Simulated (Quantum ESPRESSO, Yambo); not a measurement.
Two runs on BP (F-43m).

Symmetry: F-43m, No. 216, cubic system. Conventional cell: a = 4.538 Å, b = 4.538 Å, c = 4.538 Å, α = 90.00°, β = 90.00°, γ = 90.00°. B has 4 P at 1.97 Å nearest. Nearest to P lie 4 B at 1.97 Å. Farther neighbours are not listed.

```xyz
2
Lattice="0.0000 2.2690 2.2690 2.2690 0.0000 2.2690 2.2690 2.2690 0.0000" Properties=species:S:1:pos:R:3 pbc="T T T"
B     0.0000    0.0000    0.0000
P     1.1345    1.1345    1.1345
```

The cell and positions come from the Crystallography Open Database and are kept as given unless a step says otherwise.

The first (Yambo, G0W0 on PBE, norm-conserving files, 4×4×4 mesh, 101 bands, screening to 210.9 eV, Godby-Needs plasmon pole) moved the gap on the mesh from 1.35 eV to 2.05 eV.

What gap does the second give (Yambo, evGW0 on PBE, norm-conserving files, 4×4×4 mesh, 101 bands, screening to 210.9 eV, Godby-Needs plasmon pole, carried to self-consistency)?

2.13 eV, that is +0.08 eV from the first. Updating the levels in G widens the gap a little.

A denser mesh or path gives a starting gap of 1.26 eV: the GW mesh misses a band edge, so its gaps are not the fundamental one.

The 4×4×4 mesh is coarse for this cell, which bears on the long-range parts of exchange and screening.

Measured cost of this study's runs, whether or not they are used above (PBE, BP, 2 atoms, cutoff 68 Ry), all on 4 MPI ranks of Arm Neoverse V1, shared host:

| program | run | k-mesh | bands | wall time |
| --- | --- | --- | --- | --- |
| Quantum ESPRESSO's pw.x | SCF | 8×8×8 | – | 2 s |
| Quantum ESPRESSO's pw.x | states at fixed density | 4×4×4 | 101 | 2.6 s |

Each time is that of one step. Some steps read the files of earlier runs, which need not all be listed here.

[Paths, hosts, dates, memory and timing lines, banners, echoed tables and standing remarks are left out of the program output.]

[Logs are printed without paths, hosts, clocks, repeated set-up lines and the standing remarks that a program may print on its own settings, such as how far it seeks lower states.]

[Runs of the session that timed out or met a known fault of the program may be left out.]

[Hosts, paths, dates, database ids (printed as entryN), source tags and the programs' standing remarks are cut or masked in the printed files.]

[This study's Quantum ESPRESSO runs used version 7.5.]
